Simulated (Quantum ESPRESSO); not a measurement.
## MgS (Fm-3m): a volume series of phonon spectra

Which modes of MgS drive its thermal expansion?

Measurements to reproduce:
- heat capacity C_P per formula unit 45.6 J/mol/K near room temperature (given in “High-Throughput Prediction of Finite-Temperature Properties using the Quasi-Harmonic Approximation”, 2016, arXiv:1603.06924)

Calculated with Quantum ESPRESSO 7.5; DFT PBEsol, scalar-relativistic, plane waves, GBRV ultrasoft pseudopotentials.

## Step 1: The structure

The structure is cubic, space group Fm-3m (No. 225). The conventional cell has a = 5.203 Å, b = 5.203 Å, c = 5.203 Å, α = 90.00°, β = 90.00°, γ = 90.00°. Nearest to Mg lie 6 S at 2.60 Å. Nearest to S lie 6 Mg at 2.60 Å. Farther neighbours and most contacts between anions are not listed.

## Step 2: Probe on a coarse mesh

Before spending time, one coarse run tells the gap and the pressure of the starting cell.

File probe.in:

```
&control
   calculation = 'scf'
   prefix = 'x'
   outdir = './tmp'
   pseudo_dir = './pseudo'
   tprnfor = .true.
   tstress = .true.
   verbosity = 'high'
/
&system
   ibrav = 0
   nat = 2
   ntyp = 2
   ecutwfc = 34.0
   ecutrho = 204.0
   occupations = 'smearing'
   smearing = 'gaussian'
   degauss = 0.01
/
&electrons
   conv_thr = 1.0d-07
   mixing_beta = 0.7
   electron_maxstep = 100
/
ATOMIC_SPECIES
 Mg     24.3050  Mg.upf
 S      32.0600  S.upf
CELL_PARAMETERS angstrom
     0.000000000    2.601650000    2.601650000
     2.601650000    0.000000000    2.601650000
     2.601650000    2.601650000    0.000000000
ATOMIC_POSITIONS crystal
 Mg     0.000000000   0.000000000   0.000000000
 S      0.500000000   0.500000000   0.500000000
K_POINTS automatic
 6 6 6 0 0 0
```

The run is started by

```bash
OMP_NUM_THREADS=1 mpirun -n 8 pw.x -nk 8 -in probe.in > probe.out
```

Log:

```text
Program PWSCF v.7.5

     This program is part of the open-source Quantum ESPRESSO suite
     for quantum simulation of materials; please cite
         "P. Giannozzi et al., J. Phys.:Condens. Matter 21 395502 (2009);
         "P. Giannozzi et al., J. Phys.:Condens. Matter 29 465901 (2017);
         "P. Giannozzi et al., J. Chem. Phys. 152 154105 (2020);
     in publications or presentations arising from this work. More details at

     Message from routine setup:
     using ibrav=0 with symmetry is DISCOURAGED, use correct ibrav instead

     G-vector sticks info
     --------------------
     sticks:   dense  smooth     PW     G-vecs:    dense   smooth      PW
     Sum         673     451    151                11647     6375    1211

     Using Slab Decomposition

     bravais-lattice index     =            0
     lattice parameter (alat)  =       6.9528  a.u.
     unit-cell volume          =     237.6694 (a.u.)^3
     number of atoms/cell      =            2
     number of atomic types    =            2
     number of electrons       =        16.00
     number of Kohn-Sham states=           12
     kinetic-energy cutoff     =      34.0000  Ry
     charge density cutoff     =     204.0000  Ry
     scf convergence threshold =      1.0E-07
     mixing beta               =       0.7000
     number of iterations used =            8  plain     mixing
     Exchange-correlation= SLA  PW   PSX  PSC
                           (   1   4  10   8   0   0   0)

     celldm(1)=   6.952848  celldm(2)=   0.000000  celldm(3)=   0.000000
     celldm(4)=   0.000000  celldm(5)=   0.000000  celldm(6)=   0.000000

     crystal axes: (cart. coord. in units of alat)
               a(1) = (   0.000000   0.707107   0.707107 )
               a(2) = (   0.707107   0.000000   0.707107 )
               a(3) = (   0.707107   0.707107   0.000000 )

     reciprocal axes: (cart. coord. in units 2 pi/alat)
               b(1) = ( -0.707107  0.707107  0.707107 )
               b(2) = (  0.707107 -0.707107  0.707107 )
               b(3) = (  0.707107  0.707107 -0.707107 )

     PseudoPot. # 1 for Mg read from file:
     ./pseudo/Mg.upf
     Pseudo is Ultrasoft, Zval = 10.0
     Using radial grid of  821 points,  7 beta functions with:
                l(1) =   0
                l(2) =   0
                l(3) =   0
                l(4) =   1
                l(5) =   1
                l(6) =   2
                l(7) =   2
     Q(r) pseudized with  8 coefficients,  rinner =    1.200   1.200   1.200
                                                       1.200   1.200

     PseudoPot. # 2 for S  read from file:
     ./pseudo/S.upf
     Pseudo is Ultrasoft + core correction, Zval =  6.0
     Using radial grid of  907 points,  6 beta functions with:
                l(1) =   0
                l(2) =   0
                l(3) =   1
                l(4) =   1
                l(5) =   2
                l(6) =   2
     Q(r) pseudized with  8 coefficients,  rinner =    1.300   1.300   1.300
                                                       1.300   1.300

     atomic species   valence    mass     pseudopotential
     Mg               10.00    24.30500     Mg( 1.00)
     S                 6.00    32.06000     S ( 1.00)

     48 Sym. Ops., with inversion, found

                                    s                        frac. trans.

      isym =  1     identity

 cryst.   s( 1) = (     1          0          0      )
                  (     0          1          0      )
                  (     0          0          1      )

 cart.    s( 1) = (  1.0000000 -0.0000000  0.0000000 )
                  ( -0.0000000  1.0000000  0.0000000 )
                  ( -0.0000000  0.0000000  1.0000000 )

      isym =  2     180 deg rotation - cart. axis [0,0,1]

 cryst.   s( 2) = (     0          1         -1      )
                  (     1          0         -1      )
                  (     0          0         -1      )

 cart.    s( 2) = ( -1.0000000  0.0000000  0.0000000 )
                  (  0.0000000 -1.0000000  0.0000000 )
                  (  0.0000000 -0.0000000  1.0000000 )

      isym =  3     180 deg rotation - cart. axis [0,1,0]

 cryst.   s( 3) = (     0         -1          1      )
                  (     0         -1          0      )
                  (     1         -1          0      )

 cart.    s( 3) = ( -1.0000000 -0.0000000 -0.0000000 )
                  (  0.0000000  1.0000000 -0.0000000 )
                  (  0.0000000  0.0000000 -1.0000000 )

      isym =  4     180 deg rotation - cart. axis [1,0,0]

 cryst.   s( 4) = (    -1          0          0      )
                  (    -1          0          1      )
                  (    -1          1          0      )

 cart.    s( 4) = (  1.0000000  0.0000000 -0.0000000 )
                  ( -0.0000000 -1.0000000 -0.0000000 )
                  ( -0.0000000 -0.0000000 -1.0000000 )

      isym =  5     180 deg rotation - cart. axis [1,1,0]

 cryst.   s( 5) = (    -1          0          1      )
[...]
cart.    s( 5) = ( -0.0000000  1.0000000 -0.0000000 )
[...]
isym =  6     180 deg rotation - cart. axis [1,-1,0]

 cryst.   s( 6) = (     0         -1          0      )
[...]
cart.    s( 6) = (  0.0000000 -1.0000000 -0.0000000 )
[...]
isym =  7      90 deg rotation - cart. axis [0,0,-1]

 cryst.   s( 7) = (     0          1          0      )
[...]
cart.    s( 7) = (  0.0000000  1.0000000  0.0000000 )
[...]
isym =  8      90 deg rotation - cart. axis [0,0,1]

 cryst.   s( 8) = (     1          0         -1      )
[...]
cart.    s( 8) = ( -0.0000000 -1.0000000  0.0000000 )
[...]
isym =  9     180 deg rotation - cart. axis [1,0,1]

 cryst.   s( 9) = (    -1          1          0      )
[...]
cart.    s( 9) = (  0.0000000  0.0000000  1.0000000 )
[...]
isym = 10     180 deg rotation - cart. axis [-1,0,1]

 cryst.   s(10) = (     0          0         -1      )
[...]
cart.    s(10) = ( -0.0000000  0.0000000 -1.0000000 )
[...]
isym = 11      90 deg rotation - cart. axis [0,1,0]

 cryst.   s(11) = (     0          0          1      )
[...]
cart.    s(11) = ( -0.0000000 -0.0000000  1.0000000 )
[...]
isym = 12      90 deg rotation - cart. axis [0,-1,0]

 cryst.   s(12) = (     1         -1          0      )
[...]
10.5763  12.9825  12.9825  16.2573

     occupation numbers
     1.0000   1.0000   1.0000   1.0000   1.0000   1.0000   1.0000   1.0000
     0.0000   0.0000   0.0000   0.0000

          k = 0.2357 0.0000-0.0000 (   805 PWs)   bands (ev):

   -68.2009 -35.1568 -35.1559 -35.1559  -6.1422   4.6210   5.6432   5.6432
    11.4168  12.5415  13.9828  15.1284

     occupation numbers
     1.0000   1.0000   1.0000   1.0000   1.0000   1.0000   1.0000   1.0000
     0.0000   0.0000   0.0000   0.0000

          k = 0.3536 0.1179-0.1179 (   801 PWs)   bands (ev):

   -68.2008 -35.1594 -35.1565 -35.1564  -5.6215   2.9784   5.1628   5.2869
    11.3776  12.6284  13.5553  14.9136

     occupation numbers
     1.0000   1.0000   1.0000   1.0000   1.0000   1.0000   1.0000   1.0000
     0.0000   0.0000   0.0000   0.0000

          k =-0.2357-0.4714 0.4714 (   792 PWs)   bands (ev):

   -68.2006 -35.1610 -35.1571 -35.1565  -5.0891   1.7076   4.5662   5.2500
    11.1647  12.5476  13.9734  15.4840

     occupation numbers
     1.0000   1.0000   1.0000   1.0000   1.0000   1.0000   1.0000   1.0000
     0.0000   0.0000   0.0000   0.0000

          k =-0.1179-0.3536 0.3536 (   800 PWs)   bands (ev):

   -68.2007 -35.1608 -35.1575 -35.1564  -5.2256   2.0117   4.3705   5.5535
    11.6830  12.6720  13.6755  15.2800

     occupation numbers
     1.0000   1.0000   1.0000   1.0000   1.0000   1.0000   1.0000   1.0000
     0.0000   0.0000   0.0000   0.0000

          k = 0.0000-0.2357 0.2357 (   813 PWs)   bands (ev):

[...]
occupation numbers
[...]
k = 0.4714 0.0000-0.0000 (   805 PWs)   bands (ev):

[...]
occupation numbers
[...]
k =-0.1179-0.5893 0.5893 (   788 PWs)   bands (ev):

[...]
occupation numbers
[...]
k =-0.0000-0.4714 0.4714 (   792 PWs)   bands (ev):

[...]
occupation numbers
[...]
k =-0.7071 0.0000 0.0000 (   790 PWs)   bands (ev):

   -68.2006 -35.1609 -35.1581 -35.1581  -4.7964   1.9334   4.4792   4.4792
     8.8859  10.4163  18.0521  19.4657

     occupation numbers
     1.0000   1.0000   1.0000   1.0000   1.0000   1.0000   1.0000   1.0000
     0.0000   0.0000   0.0000   0.0000

          k =-0.2357-0.4714 0.7071 (   799 PWs)   bands (ev):

   -68.2007 -35.1603 -35.1581 -35.1569  -5.1430   2.4486   3.9558   4.9302
    11.4019  12.6594  13.3727  15.9150

     occupation numbers
     1.0000   1.0000   1.0000   1.0000   1.0000   1.0000   1.0000   1.0000
     0.0000   0.0000   0.0000   0.0000

          k =-0.1179-0.3536 0.5893 (   794 PWs)   bands (ev):

   -68.2006 -35.1602 -35.1588 -35.1571  -4.8626   2.2075   3.4276   4.5729
    11.4408  12.7706  14.7362  14.9942

     occupation numbers
     1.0000   1.0000   1.0000   1.0000   1.0000   1.0000   1.0000   1.0000
     0.0000   0.0000   0.0000   0.0000

          k =-0.7071 0.2357 0.0000 (   782 PWs)   bands (ev):

   -68.2004 -35.1597 -35.1583 -35.1577  -4.7605   2.3796   3.5637   3.9391
    10.5319  12.2595  15.2376  15.8380

     occupation numbers
     1.0000   1.0000   1.0000   1.0000   1.0000   1.0000   1.0000   1.0000
     0.0000   0.0000   0.0000   0.0000

     the Fermi energy is     8.1155 ev

!    total energy              =    -149.34484211 Ry
     estimated scf accuracy    <       0.00000001 Ry
     smearing contrib. (-TS)   =      -0.00000000 Ry
     internal energy E=F+TS    =    -149.34484211 Ry

     The total energy is F=E-TS. E is the sum of the following terms:
     one-electron contribution =     -98.57137339 Ry
     hartree contribution      =      51.04559575 Ry
     xc contribution           =     -25.10558789 Ry
     ewald contribution        =     -76.71347658 Ry

     convergence has been achieved in   6 iterations

     Forces acting on atoms (cartesian axes, Ry/au):

     atom    1 type  1   force =    -0.00000000    0.00000000    0.00000000
     atom    2 type  2   force =     0.00000000   -0.00000000   -0.00000000
     The non-local contrib.  to forces
     atom    1 type  1   force =     0.00000000   -0.00000000   -0.00000000
     atom    2 type  2   force =     0.00000000    0.00000000    0.00000000
     The ionic contribution  to forces
     atom    1 type  1   force =    -0.00000000   -0.00000000   -0.00000000
     atom    2 type  2   force =    -0.00000000    0.00000000   -0.00000000
     The local contribution  to forces
     atom    1 type  1   force =    -0.00000000   -0.00000000    0.00000000
     atom    2 type  2   force =     0.00000000    0.00000000    0.00000000
     The core correction contribution to forces
     atom    1 type  1   force =     0.00000000    0.00000000    0.00000000
     atom    2 type  2   force =     0.00000000   -0.00000000    0.00000000
     The Hubbard contrib.    to forces
     atom    1 type  1   force =     0.00000000    0.00000000    0.00000000
     atom    2 type  2   force =     0.00000000    0.00000000    0.00000000
     The SCF correction term to forces
     atom    1 type  1   force =    -0.00000000   -0.00000000    0.00000000
     atom    2 type  2   force =     0.00000000   -0.00000000    0.00000000

     Total force =     0.000000     Total SCF correction =     0.000000

     Computing stress (Cartesian axis) and pressure

          total   stress  (Ry/bohr**3)                   (kbar)     P=      -19.26
  -0.00013092   0.00000000   0.00000000          -19.26        0.00        0.00
   0.00000000  -0.00013092   0.00000000            0.00      -19.26        0.00
   0.00000000   0.00000000  -0.00013092            0.00        0.00      -19.26

     kinetic stress (kbar)   9813.59     -0.00     -0.00
                               -0.00   9813.59     -0.00
                                0.00     -0.00   9813.59

     local   stress (kbar)  -5568.16     -0.00      0.00
                               -0.00  -5568.16     -0.00
                                0.00     -0.00  -5568.16

     nonloc. stress (kbar)   5417.23      0.00     -0.00
                                0.00   5417.23      0.00
                               -0.00      0.00   5417.23

     hartree stress (kbar)  10531.53     -0.00      0.00
                               -0.00  10531.53      0.00
                                0.00      0.00  10531.53

     exc-cor stress (kbar)  -1965.75      0.00     -0.00
                                0.00  -1965.75     -0.00
                               -0.00     -0.00  -1965.75

     corecor stress (kbar)  -2420.48      0.00      0.00
                                0.00  -2420.48      0.00
                                0.00      0.00  -2420.48

     ewald   stress (kbar) -15827.23      0.00      0.00
                                0.00 -15827.23      0.00
                                0.00      0.00 -15827.23

     hubbard stress (kbar)      0.00      0.00      0.00
                                0.00      0.00      0.00
                                0.00      0.00      0.00

     DFT-D   stress (kbar)      0.00      0.00      0.00
[...]
XDM     stress (kbar)      0.00      0.00      0.00
[...]
dft-nl  stress (kbar)      0.00      0.00      0.00
                                0.00      0.00      0.00
                                0.00      0.00      0.00

     TS-vdW  stress (kbar)      0.00      0.00      0.00
                                0.00      0.00      0.00
                                0.00      0.00      0.00

     MDB     stress (kbar)      0.00      0.00      0.00
                                0.00      0.00      0.00
                                0.00      0.00      0.00

     3D-RISM stress (kbar)      0.00      0.00      0.00
                                0.00      0.00      0.00
                                0.00      0.00      0.00

     Writing all to output data dir ./tmp/x.save/ :
     XML data file, charge density, pseudopotentials, collected wavefunctions

   JOB DONE.
```

Wall time 1.6 s (8 MPI ranks of Arm Neoverse V1, shared host); 11 s of CPU time.

Numbers from this step:

```
volume per atom   : 17.61 Å³
pressure          : -1.926 GPa
gap on the k-mesh : 2.704 eV
```

The start is under -1.9 GPa at this level and looks like an insulator or semiconductor on this mesh.

[end of part 1 of 9]

[Logs are printed without paths, hosts, clocks, repeated set-up lines and the standing remarks that a program may print on its own settings, such as how far it seeks lower states.]

[Hosts, paths, dates, database ids (printed as entryN), source tags and the programs' standing remarks are cut or masked in the printed files.]

[A step with changed settings may run another functional than the one named; its input shows which.]

[Of the runs on displaced cells, only some may be shown.]
